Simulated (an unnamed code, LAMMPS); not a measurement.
## Which site? a vacancy of O in glassy 67P2O5-33MgO (mol %) (80 atoms)

Aim: make a vacancy of O at several sites of glassy 67P2O5-33MgO (mol %) (80 atoms), relax each, and compare their energies.

Program: the unnamed code. Level of theory: Kohn-Sham DFT, LDA, PAW (set soft_2), plane waves. Results are calculated unless marked as measured.

## Step 1: Set-up

The cell holds 80 atoms: 20 P, 5 Mg and 55 O. Cell: a = 10.705 Å, b = 10.705 Å, c = 10.705 Å, α = 90.0°, β = 90.0°, γ = 90.0°. 80 atoms (20 P, 5 Mg, 55 O) placed at random at 2.19 g/cm³, melted at 4000 K for 10 ps at fixed volume with the Morse and Coulomb pair potential with partial charges (Pedone, Malavasi, Menziani, Cormack and Segre, J. Phys. Chem. B 110, 11780 (2006)). Quenched from 4000 K to 300 K at 25 K/ps and fixed volume, held 5 ps.

Limits known from the start: The quench rate of 25 K/ps far exceeds what a furnace or splat quench reaches, so expect more defects and frozen-in strain than in a real sample. The network of bonds at the start is that of the classical potential that made the cell, and needn't be the one that DFT or experiment would give. Sampling is at Γ alone, for a cell whose shortest periodic width is 11 Å.

## Step 2: Single point at the start

The forces at the start show how far the geometry lies from a minimum of this functional.

input.yaml reads:

```yaml
crystal:
  lattice:
    - [10.7052, 0.0, 0.0]
    - [0.0, 10.7052, 0.0]
    - [0.0, 0.0, 10.7052]
  atoms:
    - { symbol: P, position: [0.1115, 0.72465, 0.05747] }
    - { symbol: P, position: [0.03649, 0.18531, 0.70716] }
    - { symbol: P, position: [0.66448, 0.16342, 0.90191] }
    - { symbol: P, position: [0.65601, 0.41607, 0.55274] }
    - { symbol: P, position: [0.4178, 0.75828, 0.68007] }
    - { symbol: P, position: [0.54744, 0.15902, 0.63922] }
    - { symbol: P, position: [0.85247, 0.9416, 0.93789] }
    - { symbol: P, position: [0.50064, 0.18332, 0.14175] }
    - { symbol: P, position: [0.83767, 0.06853, 0.27518] }
    - { symbol: P, position: [0.16114, 0.33048, 0.49368] }
    - { symbol: P, position: [0.01424, 0.54783, 0.38758] }
    - { symbol: P, position: [0.38239, 0.63848, 0.12545] }
    - { symbol: P, position: [0.68938, 0.95238, 0.49572] }
    - { symbol: P, position: [0.49486, 0.55024, 0.86517] }
    - { symbol: P, position: [0.09889, 0.95069, 0.24704] }
    - { symbol: P, position: [0.7733, 0.56777, 0.77222] }
    - { symbol: P, position: [0.93219, 0.50994, 0.11191] }
    - { symbol: P, position: [0.07726, 0.34688, 0.94418] }
    - { symbol: P, position: [0.23614, 0.13214, 0.06894] }
    - { symbol: P, position: [0.87813, 0.82061, 0.67486] }
    - { symbol: Mg, position: [0.55981, 0.88566, 0.23024] }
    - { symbol: Mg, position: [0.37542, 0.53893, 0.43387] }
    - { symbol: Mg, position: [0.72196, 0.37776, 0.24783] }
    - { symbol: Mg, position: [0.19662, 0.9346, 0.82196] }
    - { symbol: Mg, position: [0.16905, 0.80256, 0.50472] }
    - { symbol: O, position: [0.87424, 0.90406, 0.79416] }
    - { symbol: O, position: [0.90304, 0.61786, 0.43711] }
    - { symbol: O, position: [0.01429, 0.62595, 0.07759] }
    - { symbol: O, position: [0.8768, 0.52231, 0.84998] }
    - { symbol: O, position: [0.81152, 0.69648, 0.71791] }
    - { symbol: O, position: [0.11575, 0.78395, 0.93037] }
    - { symbol: O, position: [0.27046, 0.0431, 0.96982] }
    - { symbol: O, position: [0.76024, 0.00279, 0.17511] }
    - { symbol: O, position: [0.34784, 0.71553, 0.56452] }
    - { symbol: O, position: [0.9528, 0.01214, 0.99527] }
    - { symbol: O, position: [0.79494, 0.50671, 0.12943] }
    - { symbol: O, position: [0.54585, 0.80413, 0.66368] }
    - { symbol: O, position: [0.1241, 0.63586, 0.38246] }
    - { symbol: O, position: [0.61169, 0.05243, 0.56589] }
    - { symbol: O, position: [0.04634, 0.28108, 0.82266] }
    - { symbol: O, position: [0.96704, 0.00738, 0.27247] }
    - { symbol: O, position: [0.73384, 0.39399, 0.43489] }
    - { symbol: O, position: [0.47252, 0.41613, 0.847] }
    - { symbol: O, position: [0.09281, 0.82685, 0.16151] }
    - { symbol: O, position: [0.73697, 0.47526, 0.66136] }
    - { symbol: O, position: [0.44547, 0.75924, 0.16134] }
    - { symbol: O, position: [0.74167, 0.03789, 0.92092] }
    - { symbol: O, position: [0.98506, 0.50566, 0.25321] }
    - { symbol: O, position: [0.61075, 0.28141, 0.58786] }
    - { symbol: O, position: [0.98615, 0.40563, 0.03483] }
    - { symbol: O, position: [0.05977, 0.43478, 0.46449] }
    - { symbol: O, position: [0.78784, 0.89019, 0.58186] }
    - { symbol: O, position: [0.18195, 0.4388, 0.92596] }
    - { symbol: O, position: [0.14099, 0.23582, 0.01948] }
    - { symbol: O, position: [0.40566, 0.15963, 0.63228] }
    - { symbol: O, position: [0.00307, 0.80657, 0.61841] }
    - { symbol: O, position: [0.16101, 0.92318, 0.36674] }
    - { symbol: O, position: [0.77706, 0.02766, 0.40158] }
    - { symbol: O, position: [0.54075, 0.49358, 0.5266] }
    - { symbol: O, position: [0.56705, 0.16993, 0.01204] }
    - { symbol: O, position: [0.17123, 0.0508, 0.17216] }
    - { symbol: O, position: [0.90042, 0.16451, 0.67888] }
    - { symbol: O, position: [0.18125, 0.25024, 0.38142] }
    - { symbol: O, position: [0.09953, 0.06292, 0.73552] }
    - { symbol: O, position: [0.35841, 0.19832, 0.10784] }
    - { symbol: O, position: [0.37248, 0.56032, 0.23949] }
    - { symbol: O, position: [0.27582, 0.40922, 0.51718] }
    - { symbol: O, position: [0.84108, 0.20643, 0.26327] }
    - { symbol: O, position: [0.59333, 0.1523, 0.77512] }
    - { symbol: O, position: [0.61229, 0.87455, 0.41003] }
    - { symbol: O, position: [0.4983, 0.05933, 0.20564] }
    - { symbol: O, position: [0.55552, 0.28531, 0.21225] }
    - { symbol: O, position: [0.63696, 0.57259, 0.83777] }
    - { symbol: O, position: [0.82934, 0.80988, 0.98373] }
    - { symbol: O, position: [0.24772, 0.67696, 0.08493] }
    - { symbol: O, position: [0.43379, 0.64469, 0.77361] }
    - { symbol: O, position: [0.44874, 0.5948, 0.99815] }
    - { symbol: O, position: [0.10001, 0.2599, 0.60049] }
    - { symbol: O, position: [0.74076, 0.27568, 0.91103] }
    - { symbol: O, position: [0.33384, 0.8622, 0.73428] }
kpoints:
  mp_grid: { grid: [1, 1, 1] }
hamiltonian:
  xc: lda
scf:
  occupations: { method: fermi_dirac, width: 0.025 }
output:
  forces: true
```

The run is started by

```
$ dft run input.yaml --threads 4 --pin off --max-ram 8192MiB --backend cpu --events-out ev --progress --plain --runs-dir out
```

Numbers of over 12 decimals in the logs are rounded to 6 here.

What it wrote:

```text
Engine: dft, aarch64-unknown-linux-gnu
Pseudopotentials: kind: paw
Pseudopotential: P, paw, valence charge 5, recommended cutoff 420 eV (normal), P.paw
Pseudopotential: Mg, paw, valence charge 10, recommended cutoff 420 eV (normal), Mg.paw
Pseudopotential: O, paw, valence charge 6, recommended cutoff 420 eV (normal), O.paw
[... 3 lines on functional and potentials left out ...]
Crystal: 80 atoms, lattice volume = 1226.830 Å³
Basis set: ecut = 420 eV, 23871 PW (Γ)
Bands: 320, of which v1, the nominal top of the filled ones, is band 240 counted from 1 (239 counted from 0)
Symmetry: 1 space group operations
Space group: P1 (ITA 1), of the structure as read, at distance tolerance 1.1e-4 Å
k-points: 1
[... 10 lines on functional and potentials left out ...]
Initial density: superposition of atomic densities (neutral atoms: chi_scale 0, normalization atom), corrected by the library's trained network
Initial wavefunctions: pseudopotential atomic-orbital guess
Functional: x = slater, c = lda
SCF iter   1: F=—  HF=-54588.875865 eV  |F-HF|=—  |Δ(HF+E_count)|=         —  Δρ=1.19e-2  dr2=1.66e0  ethr=1.77e-3  ⟨swp⟩=8.0  Hψ=1650  notcnv=0  defer=65
preconditioner: auto → Resta (q_TF=auto, 2.333 Å⁻¹)  ε∞=3.0  [insulator: Δε(μ)=2.550 eV  Ē_g=15.831 eV  σ=0.025 eV  W_gap=1.00  n_scr=250 (ndim 8)  ℏωp=22.2 eV  f_vac=0.257  D(μ)=0.00/eV (n_scr^D=0)  ε∞_Penn≈3.0]
SCF iter   2: F=—  HF=-54588.403226 eV  |F-HF|=—  |Δ(HF+E_count)|=   4.73e-1  Δρ=3.84e-3  dr2=1.65e-1  ethr=3.45e-4  ⟨swp⟩=3.0  Hψ=535  notcnv=0  defer=73
SCF iter   3: F=—  HF=-54588.357900 eV  |F-HF|=—  |Δ(HF+E_count)|=   4.53e-2  Δρ=1.82e-3  dr2=5.85e-2  ethr=3.43e-5  ⟨swp⟩=5.0  Hψ=588  notcnv=0  defer=31
automatic band count: iteration 3 solves 278 bands in place of 320: the levels show a gap, and the empty bands left out lie too high to hold charge; the band table lists the bands solved (type scf.n_extra_bands for more)
SCF iter   4: F=—  HF=-54588.339569 eV  |F-HF|=—  |Δ(HF+E_count)|=   1.83e-2  Δρ=9.87e-4  dr2=1.18e-2  ethr=1.22e-5  ⟨swp⟩=4.0  Hψ=443  notcnv=0  defer=31
SCF iter   5: F=—  HF=-54588.336942 eV  |F-HF|=—  |Δ(HF+E_count)|=   2.63e-3  Δρ=2.94e-4  dr2=1.32e-3  ethr=2.45e-6  ⟨swp⟩=4.0  Hψ=527  notcnv=0  defer=30
SCF iter   6: F=—  HF=-54588.336968 eV  |F-HF|=—  |Δ(HF+E_count)|=   2.60e-5  Δρ=1.56e-4  dr2=2.91e-4  ethr=2.74e-7  ⟨swp⟩=3.0  Hψ=498  notcnv=0  defer=30
SCF iter   7: F=—  HF=-54588.336971 eV  |F-HF|=—  |Δ(HF+E_count)|=   3.62e-6  Δρ=5.83e-5  dr2=3.89e-5  ethr=6.07e-8  ⟨swp⟩=3.0  Hψ=438  notcnv=0  defer=30
SCF iter   8: F=—  HF=-54588.338548 eV  |F-HF|=—  |Δ(HF+E_count)|=   1.58e-3  Δρ=1.71e-5  dr2=4.45e-6  ethr=8.11e-9  ⟨swp⟩=3.0  Hψ=508  notcnv=0  defer=30
SCF iter   9: F=—  HF=-54588.338551 eV  |F-HF|=—  |Δ(HF+E_count)|=   3.53e-6  Δρ=1.22e-5  dr2=1.65e-6  ethr=9.27e-10  ⟨swp⟩=3.0  Hψ=469  notcnv=0  defer=30
SCF iter  10: F=—  HF=-54588.338552 eV  |F-HF|=—  |Δ(HF+E_count)|=   1.41e-7  Δρ=3.12e-6  dr2=1.36e-7  ethr=3.44e-10  ⟨swp⟩=3.0  Hψ=557  notcnv=0  defer=30
SCF iter  11: F=-54588.338552 eV  HF=-54588.338552 eV  |F-HF|=9.62e-9  |Δ(HF+E_count)|=   1.07e-7  Δρ=1.98e-6  dr2=4.51e-8  ethr=2.08e-11  ⟨swp⟩=6.0  Hψ=1033  notcnv=0
SCF 1 converged in 11 iterations: F = -54588.338552 eV  dr2 = 4.51e-8
  greatest PAW one-centre occupation: 1.000 electrons in one spin orbital (limit 2), on the Mg atom at site 23 (counted from 0), in its partial waves of l = 1
SCF converged after 11 iterations
Free energy (F): -54588.338552 eV
Harris-Foulkes:  -54588.338552 eV  (|F-HF|=9.62e-9)
Internal energy: -54588.338552 eV  (E = F + TS)
E sigma→0 (E₀):  -54588.338552 eV
Fermi energy:    3.475597 eV
--- Per-component energies (eV) ---
  E_band       = -4891.623271
  E_kinetic    = 11643.766131
  E_local      = -44077.628736  (includes V_loc(G=0)·N_el)
  E_nonlocal   = 3867.935143
  E_hartree    = 16302.597257
  E_xc         = -5359.617594
  E_vxc        = -6540.496940  (∫ρ·V_xc dr)
  E_paw        = -20295.288832  (= ΣΔE_a)
  E_vpaw       = -2390.540506  (= ΣTr[D̂ρ^β])
  E_aug_tail   = 0.142193  (compensation charges beyond the density's cutoff)
  E_ewald      = -16678.674221
  E_core_change = 8.430108  (= ΣΔE_core)
  E_smearing   = -0.000000  (= −TS)
  E_closure    = 0.000000  (closes the sum)
  Σ components = -54588.338552   (vs F -54588.338552, Δ=0.00e0)
--- Forces (eV/Å), atoms counted from 1 ---
  atom   1  P      2.88799504     3.62374723    -3.22789125
  atom   2  P     -4.33802152    -2.87492017    -0.48653942
  atom   3  P      2.81471399     0.59856095     1.22165231
  atom   4  P     -0.91176023     1.23705672    -3.90529594
  atom   5  P      0.26726924     3.05079356     0.00294922
  atom   6  P     -5.52587112     2.44913200    -0.06429561
  atom   7  P     -0.15402602    -3.54814785     1.99796859
  atom   8  P      0.77856422    -3.55786230     0.32579483
  atom   9  P     -5.00167870     0.33814443    -4.05811338
  atom  10  P      3.20835775     0.59814095    -4.90588451
  atom  11  P     -1.02887305     3.95819347     3.57447006
  atom  12  P      1.41225011     1.93924158     1.07500853
  atom  13  P      0.29659648    -0.08071001    -2.56747364
  atom  14  P     -0.96338190    -2.13816351    -1.94473920
[...]
atom  79  O      0.12114031     0.04067937    -0.23100115
  atom  80  O     -0.85470290    -0.82708313     0.53949762
  max |Σ_I F_I| component: 2.01e-4 eV/Å
```

The job ended after 11 s (4 threads of Arm Neoverse V1, shared host; peak memory 1.2 GiB).

The r.m.s. force at the start is 1.6 eV/Å.

## Step 3: Relaxation

With the cell held, the atoms are moved downhill towards a nearby minimum.

input.yaml reads:

```yaml
crystal:
  lattice:
    - [10.7052, 0.0, 0.0]
    - [0.0, 10.7052, 0.0]
    - [0.0, 0.0, 10.7052]
  atoms:
    [... the 80 atom lines of step 2 ...]
kpoints:
  mp_grid: { grid: [1, 1, 1] }
hamiltonian:
  xc: lda
scf:
  occupations: { method: fermi_dirac, width: 0.025 }
output:
  forces: true
relax:
  f_tol: 0.05
  max_steps: 120
```

What it wrote:

```text
[...]
Crystal: 80 atoms, lattice volume = 1226.830 Å³
Basis set: ecut = 420 eV, 23871 PW (Γ)
Bands: 320, of which v1, the nominal top of the filled ones, is band 240 counted from 1 (239 counted from 0)
Symmetry: 1 space group operations
[...]
k-points: 1
[...]
SCF iter   1: F=—  HF=-54588.875865 eV  |F-HF|=—  |Δ(HF+E_count)|=         —  Δρ=1.19e-2  dr2=1.66e0  ethr=1.77e-3  ⟨swp⟩=8.0  Hψ=1650  notcnv=0  defer=65
[...]
SCF iter   6: F=—  HF=-54588.338555 eV  |F-HF|=—  |Δ(HF+E_count)|=   5.13e-5  Δρ=1.66e-4  dr2=3.22e-4  ethr=2.74e-7  ⟨swp⟩=3.0  Hψ=437  notcnv=0  defer=72
SCF iter   7: F=-54588.338533 eV  HF=-54588.338541 eV  |F-HF|=7.97e-6  |Δ(HF+E_count)|=   1.45e-5  Δρ=6.22e-5  dr2=4.46e-5  ethr=1.30e-8  ⟨swp⟩=5.0  Hψ=1361  notcnv=0
SCF 1 converged in 7 iterations: F = -54588.338533 eV  dr2 = 4.46e-5
[...]
relax step   1: F+E_penalty+E_count = -54588.33853288 eV  Δ(F+E_penalty+E_count) = +0.000e0 eV  max|allowed force component| = 8.058e0 eV/Å  Δτ_max = 0.0000 Å  (7 SCF iters, dr2 threshold 6.25e-5 eV, accepted)
[...]
relax step   2: F+E_penalty+E_count = -54592.65298975 eV  Δ(F+E_penalty+E_count) = -4.314e0 eV  max|allowed force component| = 5.781e0 eV/Å  Δτ_max = 0.1948 Å  (7 SCF iters, dr2 threshold 1.00e-4 eV, accepted)
[...]
relax step   3: F+E_penalty+E_count = -54596.42650003 eV  Δ(F+E_penalty+E_count) = -3.774e0 eV  max|allowed force component| = 1.217e0 eV/Å  Δτ_max = 0.1948 Å  (7 SCF iters, dr2 threshold 1.00e-4 eV, accepted)
relax step   4: F+E_penalty+E_count = -54597.60424793 eV  Δ(F+E_penalty+E_count) = -1.178e0 eV  max|allowed force component| = 1.071e0 eV/Å  Δτ_max = 0.2000 Å  (7 SCF iters, dr2 threshold 9.25e-5 eV, accepted)
relax step   5: F+E_penalty+E_count = -54598.54361852 eV  Δ(F+E_penalty+E_count) = -9.394e-1 eV  max|allowed force component| = 8.235e-1 eV/Å  Δτ_max = 0.1940 Å  (7 SCF iters, dr2 threshold 7.17e-5 eV, accepted)
relax step   6: F+E_penalty+E_count = -54598.94643028 eV  Δ(F+E_penalty+E_count) = -4.028e-1 eV  max|allowed force component| = 6.358e-1 eV/Å  Δτ_max = 0.2000 Å  (6 SCF iters, dr2 threshold 1.00e-4 eV, accepted)
relax step   7: F+E_penalty+E_count = -54599.29767360 eV  Δ(F+E_penalty+E_count) = -3.512e-1 eV  max|allowed force component| = 4.532e-1 eV/Å  Δτ_max = 0.2000 Å  (6 SCF iters, dr2 threshold 1.00e-4 eV, accepted)
relax step   8: F+E_penalty+E_count = -54599.56919261 eV  Δ(F+E_penalty+E_count) = -2.715e-1 eV  max|allowed force component| = 5.179e-1 eV/Å  Δτ_max = 0.2000 Å  (7 SCF iters, dr2 threshold 1.00e-4 eV, accepted)
relax step   9: F+E_penalty+E_count = -54599.65518569 eV  Δ(F+E_penalty+E_count) = -8.599e-2 eV  max|allowed force component| = 7.009e-1 eV/Å  Δτ_max = 0.1934 Å  (6 SCF iters, dr2 threshold 1.00e-4 eV, accepted)
relax step  10: F+E_penalty+E_count = -54599.83096777 eV  Δ(F+E_penalty+E_count) = -1.758e-1 eV  max|allowed force component| = 4.383e-1 eV/Å  Δτ_max = 0.2000 Å  (6 SCF iters, dr2 threshold 1.00e-4 eV, accepted)
relax step  11: F+E_penalty+E_count = -54599.89861132 eV  Δ(F+E_penalty+E_count) = -6.764e-2 eV  max|allowed force component| = 2.729e-1 eV/Å  Δτ_max = 0.1564 Å  (6 SCF iters, dr2 threshold 7.51e-5 eV, accepted)
relax step  12: F+E_penalty+E_count = -54599.89707426 eV  Δ(F+E_penalty+E_count) = +1.537e-3 eV  max|allowed force component| = 5.514e-1 eV/Å  Δτ_max = 0.2000 Å  (7 SCF iters, dr2 threshold 2.89e-5 eV, rejected (line search))
relax step  13: F+E_penalty+E_count = -54599.98216089 eV  Δ(F+E_penalty+E_count) = -8.355e-2 eV  max|allowed force component| = 2.849e-1 eV/Å  Δτ_max = 0.0962 Å  (10 SCF iters, accepted)
relax step  14: F+E_penalty+E_count = -54600.03795354 eV  Δ(F+E_penalty+E_count) = -5.579e-2 eV  max|allowed force component| = 2.466e-1 eV/Å  Δτ_max = 0.1000 Å  (6 SCF iters, dr2 threshold 3.15e-5 eV, accepted)
relax step  15: F+E_penalty+E_count = -54600.08979933 eV  Δ(F+E_penalty+E_count) = -5.185e-2 eV  max|allowed force component| = 2.702e-1 eV/Å  Δτ_max = 0.1500 Å  (6 SCF iters, dr2 threshold 4.55e-5 eV, accepted)
relax step  16: F+E_penalty+E_count = -54600.14227490 eV  Δ(F+E_penalty+E_count) = -5.248e-2 eV  max|allowed force component| = 1.959e-1 eV/Å  Δτ_max = 0.2000 Å  (6 SCF iters, dr2 threshold 5.47e-5 eV, accepted)
relax step  17: F+E_penalty+E_count = -54600.20349715 eV  Δ(F+E_penalty+E_count) = -6.122e-2 eV  max|allowed force component| = 1.671e-1 eV/Å  Δτ_max = 0.2000 Å  (7 SCF iters, dr2 threshold 2.02e-5 eV, accepted)
relax step  18: F+E_penalty+E_count = -54600.22209590 eV  Δ(F+E_penalty+E_count) = -1.860e-2 eV  max|allowed force component| = 1.399e-1 eV/Å  Δτ_max = 0.0879 Å  (6 SCF iters, dr2 threshold 1.47e-5 eV, accepted)
relax step  19: F+E_penalty+E_count = -54600.21576105 eV  Δ(F+E_penalty+E_count) = +6.335e-3 eV  max|allowed force component| = 1.071e-1 eV/Å  Δτ_max = 0.2000 Å  (7 SCF iters, dr2 threshold 1.37e-5 eV, rejected (line search))
relax step  20: F+E_penalty+E_count = -54600.21804688 eV  Δ(F+E_penalty+E_count) = +4.049e-3 eV  max|allowed force component| = 2.705e-1 eV/Å  Δτ_max = 0.1000 Å  (10 SCF iters, rejected (line search))
relax step  21: F+E_penalty+E_count = -54600.23010108 eV  Δ(F+E_penalty+E_count) = -8.005e-3 eV  max|allowed force component| = 5.977e-2 eV/Å  Δτ_max = 0.0482 Å  (9 SCF iters, accepted)
[...]
relax step  22: F+E_penalty+E_count = -54600.23104186 eV  Δ(F+E_penalty+E_count) = -9.408e-4 eV  max|allowed force component| = 3.023e-2 eV/Å  Δτ_max = 0.0489 Å  (9 SCF iters, accepted)
SCF converged after 9 iterations
Free energy (F): -54600.231042 eV
[...]
Internal energy: -54600.231042 eV  (E = F + TS)
E sigma→0 (E₀):  -54600.231042 eV
Fermi energy:    3.475677 eV
[...]
Σ components = -54600.231042   (vs F -54600.231042, Δ=0.00e0)
--- Forces (eV/Å), atoms counted from 1 ---
  atom   1  P      0.01810108    -0.02199700     0.00915024
  atom   2  P      0.00544509     0.00394942     0.00274285
  atom   3  P      0.00418103     0.01857931    -0.02058256
  atom   4  P      0.01229908    -0.01030506     0.01404707
[...]
atom  80  O      0.00384004    -0.00352241     0.00591833
  max |Σ_I F_I| component: 1.45e-4 eV/Å
--- Relaxed structure (22 steps of the walk, 19 accepted, 0 SCFs on fresh bases) ---
  F+E_penalty+E_count = -54600.23104186 eV   max|allowed force component| = 3.023e-2 eV/Å
  atoms:
    - { symbol: P, position: [0.128066, 0.736491, 0.058712] }
    - { symbol: P, position: [0.062612, 0.202148, 0.721181] }
    - { symbol: P, position: [0.695914, 0.176962, 0.933595] }
    - { symbol: P, position: [0.620904, 0.426316, 0.504249] }
[...]
- { symbol: O, position: [0.239888, 0.834763, 0.694793] }
```

Wall time 2.9 min (4 threads); peak memory 1.3 GiB; 11 min of CPU time.

The relaxation converged after 22 steps, 11.9 eV below its start, with a largest force component of 0.030 eV/Å.

(Continued in part 2 of 3.)

[Logs are printed without paths, hosts, clocks, repeated set-up lines and the standing remarks that a program may print on its own settings, such as how far it seeks lower states.]

[Hosts, paths, dates, database ids (printed as entryN), source tags and the programs' standing remarks are cut or masked in the printed files.]
